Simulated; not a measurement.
# Be3N2 (P6_3/mmc): V_Be (site 1), q = +1

One charge state (+1) of a vacancy in Be3N2 (P6_3/mmc), run in a cell of 120 host atoms with 1 Be taken out.

Main program and level: unnamed code; plane-wave PAW DFT, PBEsol and r2SCAN; relaxation and single points of a defect supercell at fixed charge in a uniform background.

## Step 1: The starting structure

The cell holds 119 atoms: 71 Be and 48 N. Its edges and angles: a = 9.829 Å, b = 9.829 Å, c = 9.710 Å, α = 90.0°, β = 90.0°, γ = 120.0°. It derives from Be3N2 (space group P6_3/mmc). Nearest the centre at fractional (0.500, 0.667, 0.578): N117 at 1.67 Å, N111 at 1.81 Å, N54 at 1.81 Å, N112 at 1.81 Å, Be100 at 2.23 Å, Be42 at 2.23 Å, Be99 at 2.23 Å, Be105 at 2.34 Å. The cell carries charge +1.

Known beforehand: the electronic dielectric constant, (4.54, 4.54, 5.47), and the static one, (11.71, 11.71, 32.82), from a response run on this crystal (DFPT, PBEsol) at that run's own cell.

The cell's shortest repeat is 9.7 Å.

The run is spin-polarised, with the moment locked to 1 μB.

## Step 2: Geometry, PBEsol

Each atom starts 0.05 Å or so off its site in a random direction: a symmetric start keeps its symmetry, and would miss off-centre moves and Jahn–Teller distortions. Forces are taken at one point at (¼, ¼, ¼). The cell holds 1 electron fewer than the neutral one, with a uniform background that keeps it neutral on the whole. The electron count is odd, so at least one spin is unpaired; this run locks the moment at 1 μB.

The input, qp1_M1.relax/input.yaml:

```yaml
crystal:
  lattice:
    - [4.25594168, 2.45716908, 0.0]
    - [-4.25594168, 2.45716908, 0.0]
    - [0.0, 0.0, 9.71005664]
  atoms:
    - { symbol: Be, position: [0.0, 0.66666667, 0.07824696] }
    - { symbol: Be, position: [0.33333333, 0.33333333, 0.07824696] }
    - { symbol: Be, position: [0.66666667, 0.0, 0.07824696] }
    - { symbol: Be, position: [0.0, 0.33333333, 0.57824696] }
    - { symbol: Be, position: [0.33333333, 0.0, 0.57824696] }
    - { symbol: Be, position: [0.66666667, 0.66666667, 0.57824696] }
    - { symbol: Be, position: [0.0, 0.33333333, 0.92175304] }
    - { symbol: Be, position: [0.33333333, 0.0, 0.92175304] }
    - { symbol: Be, position: [0.66666667, 0.66666667, 0.92175304] }
    - { symbol: Be, position: [0.0, 0.66666667, 0.42175304] }
    - { symbol: Be, position: [0.33333333, 0.33333333, 0.42175304] }
    - { symbol: Be, position: [0.66666667, 0.0, 0.42175304] }
    - { symbol: Be, position: [0.0, 0.0, 0.25] }
    - { symbol: Be, position: [0.33333333, 0.66666667, 0.25] }
    - { symbol: Be, position: [0.66666667, 0.33333333, 0.25] }
    - { symbol: Be, position: [0.0, 0.0, 0.75] }
    - { symbol: Be, position: [0.33333333, 0.66666667, 0.75] }
    - { symbol: Be, position: [0.66666667, 0.33333333, 0.75] }
    - { symbol: "N", position: [0.0, 0.0, 0.0] }
    - { symbol: "N", position: [0.33333333, 0.66666667, 0.0] }
    - { symbol: "N", position: [0.66666667, 0.33333333, 0.0] }
    - { symbol: "N", position: [0.0, 0.0, 0.5] }
    - { symbol: "N", position: [0.33333333, 0.66666667, 0.5] }
    - { symbol: "N", position: [0.66666667, 0.33333333, 0.5] }
    - { symbol: "N", position: [0.0, 0.66666667, 0.25] }
    - { symbol: "N", position: [0.33333333, 0.33333333, 0.25] }
    - { symbol: "N", position: [0.66666667, 0.0, 0.25] }
    - { symbol: "N", position: [0.0, 0.33333333, 0.75] }
    - { symbol: "N", position: [0.33333333, 0.0, 0.75] }
    - { symbol: "N", position: [0.66666667, 0.66666667, 0.75] }
  supercell: [2, 2, 1]
  defects: [{ vacancy: 93 }]
total_charge: 1
basis:
  ecutwfc: 420
  xc_grid: 2
hamiltonian:
  xc: pbesol
kpoints:
  mp_grid: { grid: [1, 1, 1], shift: [0.25, 0.25, 0.25] }
magnetization:
  spin_polarized: true
  initial_magnetization: 1
  spin_locking: { lock_magnetization: hard }
scf:
  occupations: { method: fixed }
  max_iter: 60
output:
  forces: true
  charged_corrections:
    epsilon: [4.54, 4.54, 5.47]
    static_epsilon: [11.71, 11.71, 32.82]
relax:
  f_tol: 0.02
  max_steps: 80
  random_displacement: { amplitude: 0.05, seed: 6054 }
checkpoint:
  write: "../qp1_M1.relax.run"
  compress: false
  write_wavefunctions: true
  write_every: 100000
```

Started as:

```console
$ dft run input.yaml --threads 4 --pin off --max-ram 7536MiB --backend cpu --events-out ev --progress --plain --runs-dir out
```

Numbers of over 12 decimals in the logs are rounded to 6 here.

Log:

```text
[... repeated set-up lines and file paths are left out, and long positions are rounded to six places ...]
Engine: dft, aarch64-unknown-linux-gnu
Pseudopotentials: kind: paw
Pseudopotential: Be, paw, valence charge 2, recommended cutoff 420 eV (normal), Be.paw
Pseudopotential: N, paw, valence charge 5, recommended cutoff 420 eV (normal), N.paw
Functional definition: PBEsol
  exchange = pbesol_x
  correlation = pbesol_c
Crystal: 119 atoms, lattice volume = 812.349 Å³
Basis set: ecut = 420 eV, 15933 PW (Γ), exchange–correlation on 144×144×144 points (8 copies of the dense FFT grid, shifted against one another)
Bands: 310, of which v1, the nominal top of the filled ones, is band 191 counted from 1 (190 counted from 0)
Symmetry: 1 space group operations
k-points: 1
Non-local potential: Be, projectors of the file, l = 0: 2, l = 1: 2, l = 2: 1
Non-local potential: N, projectors of the file, l = 0: 2, l = 1: 2, l = 2: 1
PAW form: soft (Blöchl's): semilocal exchange-correlation on the pseudo side does not see the compensation charge
PAW frozen core: Be, regenerated for the run's functional, and the local potential with it (the file was generated under x = pbe(κ = 0.804, μ = 0.219515), c = pbe(β = 0.066725))
PAW frozen core: N, regenerated for the run's functional, and the local potential with it (the file was generated under x = pbe(κ = 0.804, μ = 0.219515), c = pbe(β = 0.066725))
PAW one-centre angular grid: Be, 110 points (default); XC on 64 Gauss nodes
PAW one-centre angular grid: N, 110 points (default); XC on 64 Gauss nodes
Initial density: superposition of atomic densities (chi_scale 0.1, normalization cell, long waves kept (reshape's long-wave potential 0.14 eV rms))
Starting moments: Σ|m| = 1 μB on 119 of 119 sites
Initial wavefunctions: pseudopotential atomic-orbital guess
Functional: x = pbesol(κ = 0.804, μ = 0.123457), c = pbesol(β = 0.046)
SCF iter   1: F=—  HF=-24757.920800 eV  |F-HF|=—  |Δ(HF+E_count)|=         —  Δρ=6.24e-2 (↑6.19e-2 ↓6.24e-2)  dr2=1.48e2  dr2_m=2.30e-1  M=1.000 μB ∫|m|=1.002 μB  β_m=0.30  ethr=3.10e-3  ⟨swp⟩=6.0  Hψ=2556  notcnv=0  defer=230
preconditioner: auto → Resta (q_TF=auto, 2.405 Å⁻¹)  ε∞=3.4  [insulator: Δε(μ)=0.114 eV  Ē_g=16.304 eV  n_scr=198 (ndim 8)  ℏωp=25.4 eV  f_vac=0.000  ε∞_Penn≈3.4]
spin=Collinear: Resta preconditioning applied to the charge; magnetization (m = ρ↑ − ρ↓) channel mixes plain (no charge-response kernel on spin).
SCF iter   2: F=—  HF=-24725.861686 eV  |F-HF|=—  |Δ(HF+E_count)|=    3.21e1  Δρ=3.39e-2 (↑3.37e-2 ↓3.39e-2)  dr2=4.51e1  dr2_m=7.24e-2  M=1.000 μB ∫|m|=1.036 μB  β_m=0.41  ethr=3.10e-3  ⟨swp⟩=3.0  Hψ=1019  notcnv=0  defer=233
SCF iter   3: F=—  HF=-24720.131615 eV  |F-HF|=—  |Δ(HF+E_count)|=    5.73e0  Δρ=2.96e-2 (↑2.50e-2 ↓2.96e-2)  dr2=3.63e1  dr2_m=1.65e-1  M=1.000 μB ∫|m|=1.061 μB  β_m=0.36  ethr=3.10e-3  ⟨swp⟩=3.0  Hψ=1025  notcnv=0  defer=234
SCF iter   4: F=—  HF=-24716.183356 eV  |F-HF|=—  |Δ(HF+E_count)|=    3.95e0  Δρ=1.59e-2 (↑1.43e-2 ↓1.59e-2)  dr2=8.80e0  dr2_m=4.86e-2  M=1.000 μB ∫|m|=1.065 μB  β_m=0.50  ethr=3.10e-3  ⟨swp⟩=2.5  Hψ=690  notcnv=0  defer=233
SCF iter   5: F=—  HF=-24715.528210 eV  |F-HF|=—  |Δ(HF+E_count)|=   6.55e-1  Δρ=1.46e-2 (↑1.08e-2 ↓1.46e-2)  dr2=6.49e0  dr2_m=1.33e-1  M=1.000 μB ∫|m|=1.079 μB  β_m=0.46  ethr=2.31e-3  ⟨swp⟩=2.0  Hψ=929  notcnv=0  defer=233
SCF iter   6: F=—  HF=-24715.111523 eV  |F-HF|=—  |Δ(HF+E_count)|=   4.17e-1  Δρ=8.07e-3 (↑6.48e-3 ↓8.07e-3)  dr2=2.89e0  dr2_m=3.31e-2  M=1.000 μB ∫|m|=1.159 μB  β_m=0.43  ethr=1.70e-3  ⟨swp⟩=2.0  Hψ=539  notcnv=0  defer=233
SCF iter   7: F=—  HF=-24715.011637 eV  |F-HF|=—  |Δ(HF+E_count)|=   9.99e-2  Δρ=7.80e-3 (↑2.90e-3 ↓7.80e-3)  dr2=1.15e0  dr2_m=9.12e-2  M=1.000 μB ∫|m|=1.291 μB  β_m=0.35  ethr=7.58e-4  ⟨swp⟩=2.0  Hψ=681  notcnv=0  defer=235
SCF iter   8: F=—  HF=-24714.956687 eV  |F-HF|=—  |Δ(HF+E_count)|=   5.50e-2  Δρ=2.82e-3 (↑2.82e-3 ↓2.27e-3)  dr2=1.35e-1  dr2_m=2.65e-2  M=1.000 μB ∫|m|=1.198 μB  β_m=0.42  ethr=3.02e-4  ⟨swp⟩=2.0  Hψ=520  notcnv=0  defer=235
SCF iter   9: F=—  HF=-24714.963642 eV  |F-HF|=—  |Δ(HF+E_count)|=   6.95e-3  Δρ=2.04e-3 (↑1.74e-3 ↓2.04e-3)  dr2=2.41e-2  dr2_m=2.05e-2  M=1.000 μB ∫|m|=1.364 μB  β_m=0.71  ethr=3.55e-5  ⟨swp⟩=2.0  Hψ=538  notcnv=0  defer=235
SCF iter  10: F=—  HF=-24714.984876 eV  |F-HF|=—  |Δ(HF+E_count)|=   2.12e-2  Δρ=1.32e-3 (↑9.61e-4 ↓1.32e-3)  dr2=2.26e-2  dr2_m=6.50e-3  M=1.000 μB ∫|m|=1.476 μB  β_m=0.78  ethr=6.32e-6  ⟨swp⟩=3.0  Hψ=723  notcnv=0  defer=235
SCF iter  11: F=—  HF=-24714.991928 eV  |F-HF|=—  |Δ(HF+E_count)|=   7.05e-3  Δρ=1.33e-3 (↑1.33e-3 ↓9.47e-4)  dr2=3.63e-2  dr2_m=5.24e-3  M=1.000 μB ∫|m|=1.704 μB  β_m=0.84  ethr=5.92e-6  ⟨swp⟩=3.0  Hψ=746  notcnv=0  defer=235
SCF iter  12: F=—  HF=-24714.995652 eV  |F-HF|=—  |Δ(HF+E_count)|=   3.72e-3  Δρ=1.47e-3 (↑6.02e-4 ↓1.47e-3)  dr2=4.99e-2  dr2_m=3.28e-3  M=1.000 μB ∫|m|=1.661 μB  β_m=0.66  ethr=5.92e-6  ⟨swp⟩=2.5  Hψ=706  notcnv=0  defer=235
SCF iter  13: F=—  HF=-24714.993749 eV  |F-HF|=—  |Δ(HF+E_count)|=   1.90e-3  Δρ=1.26e-3 (↑4.80e-4 ↓1.26e-3)  dr2=2.22e-2  dr2_m=3.91e-3  M=1.000 μB ∫|m|=1.787 μB  β_m=0.60  ethr=5.92e-6  ⟨swp⟩=2.5  Hψ=812  notcnv=0  defer=235
SCF iter  14: F=—  HF=-24714.995246 eV  |F-HF|=—  |Δ(HF+E_count)|=   1.50e-3  Δρ=7.97e-4 (↑7.97e-4 ↓7.16e-4)  dr2=9.68e-3  dr2_m=3.04e-3  M=1.000 μB ∫|m|=1.838 μB  β_m=0.17  ethr=5.83e-6  ⟨swp⟩=2.0  Hψ=683  notcnv=0  defer=233
SCF iter  15: F=—  HF=-24714.996035 eV  |F-HF|=—  |Δ(HF+E_count)|=   7.89e-4  Δρ=6.33e-4 (↑6.33e-4 ↓4.88e-4)  dr2=3.34e-3  dr2_m=1.89e-3  M=1.000 μB ∫|m|=1.883 μB  β_m=0.57  ethr=2.54e-6  ⟨swp⟩=2.0  Hψ=797  notcnv=0  defer=233
SCF iter  16: F=—  HF=-24714.998398 eV  |F-HF|=—  |Δ(HF+E_count)|=   2.36e-3  Δρ=2.60e-4 (↑1.91e-4 ↓2.60e-4)  dr2=9.71e-4  dr2_m=2.00e-4  M=1.000 μB ∫|m|=2.027 μB  β_m=0.64  ethr=8.78e-7  ⟨swp⟩=3.0  Hψ=782  notcnv=0  defer=235
SCF iter  17: F=—  HF=-24714.998456 eV  |F-HF|=—  |Δ(HF+E_count)|=   5.80e-5  Δρ=3.46e-4 (↑1.83e-4 ↓3.46e-4)  dr2=1.65e-3  dr2_m=3.43e-4  M=1.000 μB ∫|m|=2.021 μB  β_m=0.63  ethr=2.55e-7  ⟨swp⟩=2.0  Hψ=762  notcnv=0  defer=235
SCF iter  18: F=—  HF=-24714.998480 eV  |F-HF|=—  |Δ(HF+E_count)|=   2.43e-5  Δρ=1.22e-4 (↑9.62e-5 ↓1.22e-4)  dr2=3.00e-4  dr2_m=4.89e-5  M=1.000 μB ∫|m|=2.030 μB  β_m=0.64  ethr=2.55e-7  ⟨swp⟩=2.0  Hψ=699  notcnv=0  defer=235
SCF iter  19: F=—  HF=-24714.998494 eV  |F-HF|=—  |Δ(HF+E_count)|=   1.44e-5  Δρ=8.85e-5 (↑4.16e-5 ↓8.85e-5)  dr2=1.48e-4  dr2_m=1.47e-5  M=1.000 μB ∫|m|=2.030 μB  β_m=0.58  ethr=7.87e-8  ⟨swp⟩=2.0  Hψ=682  notcnv=0  defer=235
[...]
relax step   7: F+E_penalty+E_count = -24718.87660984 eV  Δ(F+E_penalty+E_count) = -7.830e-2 eV  max|allowed force component| = 4.051e-1 eV/Å  Δτ_max = 0.0650 Å  (10 SCF iters, dr2 threshold 1.00e-4 eV, accepted)
relax step   8: F+E_penalty+E_count = -24718.87672649 eV  Δ(F+E_penalty+E_count) = -1.167e-4 eV  max|allowed force component| = 2.614e-1 eV/Å  Δτ_max = 0.0656 Å  (10 SCF iters, dr2 threshold 2.53e-5 eV, accepted)
relax step   9: F+E_penalty+E_count = -24718.90524563 eV  Δ(F+E_penalty+E_count) = -2.852e-2 eV  max|allowed force component| = 1.007e-1 eV/Å  Δτ_max = 0.0399 Å  (9 SCF iters, dr2 threshold 1.06e-5 eV, accepted)
relax step  10: F+E_penalty+E_count = -24718.90559708 eV  Δ(F+E_penalty+E_count) = -3.514e-4 eV  max|allowed force component| = 1.126e-1 eV/Å  Δτ_max = 0.0128 Å  (8 SCF iters, dr2 threshold 1.50e-6 eV, accepted)
relax step  11: F+E_penalty+E_count = -24718.90746164 eV  Δ(F+E_penalty+E_count) = -1.865e-3 eV  max|allowed force component| = 1.278e-1 eV/Å  Δτ_max = 0.0115 Å  (8 SCF iters, dr2 threshold 1.88e-6 eV, accepted)
relax step  12: F+E_penalty+E_count = -24718.90855599 eV  Δ(F+E_penalty+E_count) = -1.094e-3 eV  max|allowed force component| = 1.098e-2 eV/Å  Δτ_max = 0.0083 Å  (6 SCF iters, dr2 threshold 1.63e-5 eV, accepted)
iter 1 solved again at ethr=2.87e-10 eV; its pass at ethr=3.10e-3 eV (dr2=1.09e-6 eV) is discarded
SCF iter   1: F=—  HF=-24718.908557 eV  |F-HF|=—  |Δ(HF+E_count)|=         —  Δρ=6.44e-6 (↑5.62e-6 ↓6.44e-6)  dr2=1.09e-6  dr2_m=6.35e-8  M=1.000 μB ∫|m|=1.253 μB  β_m=0.30  ethr=2.87e-10  ⟨swp⟩=1.0  Hψ=1400  notcnv=0  defer=230
SCF iter   2: F=—  HF=-24718.908557 eV  |F-HF|=—  |Δ(HF+E_count)|=   9.89e-8  Δρ=3.87e-6 (↑3.51e-6 ↓3.87e-6)  dr2=2.09e-7  dr2_m=3.27e-8  M=1.000 μB ∫|m|=1.253 μB  β_m=0.38  ethr=2.87e-10  ⟨swp⟩=2.0  Hψ=676  notcnv=0  defer=230
iter 3 did not close the SCF: its close was put off for a magnetic moment that had not settled (scf_convergence_deferred on its scf_iter line)
SCF iter   3: F=-24718.908557 eV  HF=-24718.908557 eV  |F-HF|=6.56e-9  |Δ(HF+E_count)|=   3.22e-9  Δρ=2.50e-6 (↑2.25e-6 ↓2.50e-6)  dr2=8.60e-8  dr2_m=1.55e-8  M=1.000 μB ∫|m|=1.253 μB  β_m=0.65  ethr=2.62e-11  ⟨swp⟩=3.0  Hψ=1296  notcnv=0
iter 4 did not close the SCF: its close was put off for a magnetic moment that had not settled (scf_convergence_deferred on its scf_iter line)
SCF iter   4: F=-24718.908557 eV  HF=-24718.908557 eV  |F-HF|=3.05e-8  |Δ(HF+E_count)|=   1.18e-8  Δρ=9.02e-7 (↑6.16e-7 ↓9.02e-7)  dr2=3.41e-8  dr2_m=7.36e-10  M=1.000 μB ∫|m|=1.253 μB  β_m=0.56  ethr=2.26e-11  ⟨swp⟩=1.0  Hψ=1339  notcnv=0
SCF iter   5: F=-24718.908557 eV  HF=-24718.908557 eV  |F-HF|=1.71e-8  |Δ(HF+E_count)|=   1.57e-9  Δρ=5.42e-7 (↑4.96e-7 ↓5.42e-7)  dr2=1.86e-8  dr2_m=2.79e-10  M=1.000 μB ∫|m|=1.253 μB  ethr=8.95e-12  ⟨swp⟩=1.0  Hψ=1305  notcnv=0
SCF 13 converged in 5 iterations: F = -24718.908557 eV  dr2 = 1.86e-8
relax step  13: F+E_penalty+E_count = -24718.90855662 eV  Δ(F+E_penalty+E_count) = -6.301e-7 eV  max|allowed force component| = 1.080e-2 eV/Å  Δτ_max = 0.0000 Å  (5 SCF iters, accepted)
NSCF: frozen V_eff on 1 k-points
the band table was solved once a step of the walk had ended and its energy, with any forces and stress, was formed, with the checks that follow a solve (3339 applications of the Hamiltonian). They found nothing against the state; [...]
SCF converged after 5 iterations
Magnetization: 1.0000 μB (191.0000 up, 190.0000 down)
Absolute magnetization: 1.2565 μB (∫|ρ↑−ρ↓|, with the PAW one-centre terms)
Spin contamination: 0.0349 ħ² per cell (⟨S²⟩ above its minimum at these occupations)
Per-site moments (μB) at R_I (Å): [(0.000257459, 0.689150), (0.000258285, 0.689095), (0.000172403, 0.689278), [... 116 left out ...]
Free energy (F): -24718.908557 eV
Harris-Foulkes:  -24718.908557 eV  (|F-HF|=1.71e-8)
Internal energy: -24718.908557 eV  (E = F + TS)
E sigma→0 (E₀):  -24718.908557 eV
Fermi energy:    7.348220 (↑ 7.335709, ↓ 7.348220) eV
--- Per-component energies (eV) ---
  E_band       = 619.019065
  E_kinetic    = 7907.002845
  E_local      = -9737.227961  (includes V_loc(G=0)·N_el)
  E_nonlocal   = 2513.369536
  E_hartree    = 3080.563246
  E_xc         = -4298.147382
  E_vxc        = -5189.591501  (∫ρ·V_xc dr)
  E_paw        = -9959.592773  (= ΣΔE_a)
  E_vpaw       = -1035.665409  (= ΣTr[D̂ρ^β])
  E_aug_tail   = 0.004614  (compensation charges beyond the density's cutoff)
  E_ewald      = -14226.906149
  E_core_change = 2.025468  (= ΣΔE_core)
  E_smearing   = -0.000000  (= −TS)
  E_closure    = -0.000000  (closes the sum)
  E_deformation_potential = 18.516687  (in the stress; not in F)
  Σ components = -24718.908557   (vs F -24718.908557, Δ=0.00e0)
--- Forces (eV/Å), atoms counted from 1 ---
  atom   1  Be    -0.00167837    -0.00272360     0.00281454
  atom   2  Be     0.00241177    -0.00332473     0.00195324
  [... 39 atoms left out ...]
  atom  42  Be     0.00012891     0.00039426    -0.00241937
  [... 5 atoms left out ...]
  atom  48  Be     0.00322977    -0.00642282    -0.00658513
  [... 5 atoms left out ...]
  atom  54  N      0.00320510     0.00099932     0.00113051
  [... 44 atoms left out ...]
  atom  99  Be    -0.00224727    -0.00124100    -0.00822781
  atom 100  Be     0.00245723    -0.00071827    -0.00653573
  [... 4 atoms left out ...]
  atom 105  Be    -0.00035639    -0.00526101    -0.00154278
  atom 106  Be    -0.00042250     0.00268978     0.00731120
  [... 4 atoms left out ...]
  atom 111  N     -0.00333324    -0.00081052    -0.00174394
  atom 112  N     -0.00174940    -0.00109822    -0.00525362
  [... 4 atoms left out ...]
  atom 117  N     -0.00255010     0.00267635    -0.00879670
  [... 2 atoms left out ...]
  max |Σ_I F_I| component: 1.59e-5 eV/Å
--- Charged-cell corrections in eV (Makov–Payne, q = +1.000 e, ε = [11.710, 11.710, 32.820]) ---
  F (periodic)     = -24718.908557  (uncorrected; the corrections below are reported, never added to it)
  E_corr1          = +0.124288  (monopole, q²α_M/2ε̄L, of the cell on which ε is isotropic)
  F Makov-Payne    = -24718.784269  (F + E_corr1; no measured alignment; for a localised charge, not one spread in a band: unchecked)
  no potential alignment in this run, which stands beside a crystal: run the host's input off dft write-host-input, and read the two finished runs by dft place-levels (neither reads a slab, a wire or a sheet, whose cell leaves a vacuum)
--- Band table (eV) ---
  k-point 0 ↑: bands = ["-8.3174", "-8.0661", "-8.0165", "-7.9306", [... 302 left out ...] "19.3302", "19.4340", "19.4536", "19.5263"]
  k-point 0 ↓: bands = ["-8.3062", "-8.0580", "-8.0021", "-7.9189", [... 302 left out ...] "19.3381", "19.4447", "19.4592", "19.5374"]
--- Relaxed structure (13 steps of the walk, 13 accepted, 0 SCFs on fresh bases) ---
  F+E_penalty+E_count = -24718.90855662 eV   max|allowed force component| = 1.080e-2 eV/Å
  atoms:
    - { symbol: Be, position: [0.005949, 0.337062, 0.077441] }
    - { symbol: Be, position: [0.170248, 0.172968, 0.077444] }
    [... 39 atoms left out ...]
    - { symbol: Be, position: [0.348771, 0.515656, 0.433424] }
    [... 5 atoms left out ...]
    - { symbol: Be, position: [0.341931, 0.669321, 0.705784] }
    [... 5 atoms left out ...]
    - { symbol: N, position: [0.324493, 0.668046, 0.508008] }
    [... 44 atoms left out ...]
    - { symbol: Be, position: [0.499531, 0.817096, 0.432940] }
    - { symbol: Be, position: [0.650082, 0.666402, 0.432875] }
    [... 4 atoms left out ...]
    - { symbol: Be, position: [0.502358, 0.508888, 0.705556] }
    - { symbol: Be, position: [0.656211, 0.823152, 0.699654] }
    [... 4 atoms left out ...]
    - { symbol: N, position: [0.501130, 0.491459, 0.508143] }
    - { symbol: N, position: [0.675904, 0.842826, 0.508871] }
    [... 4 atoms left out ...]
    - { symbol: N, position: [0.497802, 0.664701, 0.762807] }
    [... 2 atoms left out ...]
```

The job ended after 9.5 min (4 threads of Arm Neoverse V1, shared host; peak memory 2.9 GiB).

Relaxation path:

| step | energy less that of the first step (eV) | largest force component (eV/Å) |
| --- | --- | --- |
| 1 | 0.0000 | 2.2326 |
| 2 | -2.2978 | 1.2747 |
| 3 | -3.6591 | 0.3117 |
| 4 | -3.7569 | 0.2443 |
| 5 | -3.7920 | 0.2675 |
| 6 | -3.7998 | 1.0308 |
| 7 | -3.8781 | 0.4051 |
| 8 | -3.8782 | 0.2614 |
| 9 | -3.9068 | 0.1007 |
| 10 | -3.9071 | 0.1126 |
| 11 | -3.9090 | 0.1278 |
| 12 | -3.9101 | 0.0110 |
| 13 | -3.9101 | 0.0108 |

The atoms that moved most (Å, from the sites as typed, ahead of the random displacement, the mean shift of all atoms taken out):

| atom | dx | dy | dz | length |
| --- | --- | --- | --- | --- |
| Be106 | 0.000 | -0.105 | -0.490 | 0.501 |
| Be105 | -0.053 | 0.052 | -0.433 | 0.439 |
| Be48 | 0.053 | 0.052 | -0.431 | 0.437 |
| Be104 | -0.020 | -0.002 | 0.261 | 0.262 |
| Be73 | 0.020 | -0.001 | 0.260 | 0.261 |
| Be14 | 0.000 | 0.030 | 0.232 | 0.234 |
| Be99 | 0.137 | -0.085 | 0.107 | 0.194 |
| Be100 | -0.137 | -0.086 | 0.107 | 0.194 |

The largest force component ends at 0.0108 eV/Å, within the tolerance of 0.02 eV/Å. The energy fell by 3.91 eV, counted from the randomly displaced start.

Neighbours of the ideal centre at the end:

| atom | distance (Å) |
| --- | --- |
| N117 | 1.792 |
| N112 | 1.857 |
| N111 | 1.857 |
| N54 | 1.861 |
| Be106 | 1.937 |
| Be105 | 1.992 |
| Be48 | 1.997 |
| Be100 | 2.043 |
| Be99 | 2.045 |
| Be42 | 2.045 |

[end of part 1 of 2]

[Logs are printed without paths, hosts, clocks, repeated set-up lines and the standing remarks that a program may print on its own settings, such as how far it seeks lower states.]

[Hosts, paths, dates, database ids (printed as entryN), source tags and the programs' standing remarks are cut or masked in the printed files.]

[A defect's name tells the site on which it was built; relaxed atoms can leave that site.]

[For some hosts the program warned that the k-mesh of the response run may be too coarse for force constants and the static dielectric constant; such warnings are not shown here.]
